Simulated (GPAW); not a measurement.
Consider KPF6 (R-3).

```xyz
8
Lattice="3.5593 2.0549 2.3276 -3.5593 2.0549 2.3276 0.0000 -4.1099 2.3276" Properties=species:S:1:pos:R:3 pbc="T T T"
K     0.0000    0.0000    3.4914
P     0.0000    0.0000    0.0000
F     2.5081    1.2616    3.2690
F     2.3466   -1.5413    3.7138
F     0.1615    2.8029    3.7138
F    -2.5081   -1.2616    3.7138
F    -0.1615   -2.8029    3.2690
F    -2.3466    1.5413    3.2690
```

Absorber: atom 3, with 1 P at 1.62 Å (terminal, site symmetry 1). Method: GPAW, LDA, full core hole (charged cell), 24-atom cell with 7.0 Å between holes, 3×4×4 k points, dipole transitions, Gaussian full width 0.9 eV up to 4 eV, rising linearly to 3.5 eV at 25 eV.

**Question.** What does the F K edge look like?

Main maxima up to 24 eV above the zero (height): 0.2 eV (3.41), 2.5 eV (0.61), 4.7 eV (2.85), 9.1 eV (1.38) and 22.6 eV (1.14). A K edge sees empty p states on the absorber. The total-energy difference plus the lowest empty eigenvalue puts the zero at 692.23 eV. One term is added: -9.89 eV, since the hole is spin-paired here and a spin-polarised one costs that much less in the free atom (computed apart). The photon energy is then 682.34 eV. The functional and the charged cell's background leave an error in such absolute values: in the free atom LDA prices this hole 4.7 eV below PBE (computed apart), and PBE is itself good to a few eV.

The F K spectrum (energy from the lowest empty level; intensity scaled to a mean of 1 over the first 20 eV; polarised curves are means over the symmetry-equivalent atoms):

```csv
E (eV),isotropic,ε ⊥ c,ε ∥ c
-2.0,0.00,0.00,0.00
-1.4,0.00,0.00,0.00
-0.8,0.09,0.09,0.09
-0.2,1.78,1.77,1.81
0.4,3.16,3.14,3.20
1.0,0.51,0.50,0.51
1.6,0.14,0.13,0.14
2.2,0.54,0.53,0.56
2.8,0.55,0.56,0.53
3.4,0.72,0.53,1.10
4.0,1.84,1.47,2.60
4.6,2.82,2.82,2.82
5.2,2.42,2.45,2.36
5.8,1.83,1.74,1.99
6.4,1.72,1.65,1.87
7.0,1.50,1.60,1.31
7.6,1.15,1.32,0.79
8.2,1.14,1.36,0.69
8.8,1.34,1.56,0.91
9.4,1.36,1.44,1.20
10.0,1.13,1.11,1.17
10.6,0.79,0.78,0.82
11.2,0.55,0.55,0.53
11.8,0.41,0.42,0.39
12.4,0.33,0.35,0.30
13.0,0.31,0.33,0.27
13.6,0.32,0.34,0.29
14.2,0.36,0.36,0.36
14.8,0.41,0.40,0.43
15.4,0.47,0.45,0.51
16.0,0.54,0.52,0.58
16.6,0.62,0.59,0.66
17.2,0.69,0.67,0.74
17.8,0.76,0.74,0.80
18.4,0.81,0.79,0.85
19.0,0.84,0.82,0.88
19.6,0.86,0.84,0.90
20.2,0.89,0.86,0.94
20.8,0.95,0.91,1.02
21.4,1.03,0.98,1.12
22.0,1.10,1.05,1.21
22.6,1.14,1.08,1.25
23.2,1.11,1.06,1.21
23.8,1.03,0.99,1.11
24.4,0.92,0.89,0.98
25.0,0.81,0.80,0.84
25.6,0.73,0.73,0.74
26.2,0.67,0.68,0.66
26.8,0.64,0.66,0.61
27.4,0.64,0.66,0.59
28.0,0.64,0.67,0.58
28.6,0.65,0.68,0.59
29.2,0.67,0.70,0.62
29.8,0.69,0.72,0.64
30.4,0.71,0.73,0.66
31.0,0.72,0.74,0.67
31.6,0.71,0.73,0.67
```

The mesh is coarse (0.30 Å⁻¹ between points), so small maxima may be mesh ripples. Lifetime broadening is put in by hand, and intensities beyond about 20 eV depend on it and on the partial waves. The structure is a computed Materials Project entry and may be a hypothetical form.

Measured cost of the runs behind these results (GPAW, LDA, KPF6, cutoff 500 eV), all on 4 MPI ranks of Arm Neoverse V2, shared host:

| run | atoms | k-mesh | spectrum's k-mesh | empty bands | core hole | wall time |
| --- | --- | --- | --- | --- | --- | --- |
| SCF | 8 | 6×6×6 | – | – | – | 40 s |
| core-level spectrum | 24 | 3×3×3 | 3×4×4 | 185 | FCH | 10 min |

[Banner, clock and machine lines of the logs are left out without a mark of their own.]

[Logs are printed without paths, hosts, clocks, repeated set-up lines and the standing remarks that a program may print on its own settings, such as how far it seeks lower states.]

[Hosts, paths, dates, database ids (printed as entryN), source tags and the programs' standing remarks are cut or masked in the printed files.]

[Lists of maxima count a maximum above −3 eV only where it reaches 4 % of the highest in the window and stands out from its surroundings by 2 % of it (1.5 % where it reaches 55 %); shoulders and weaker maxima are passed over, and of the rest the first, up to two pre-edge ones and the few strongest are named.]
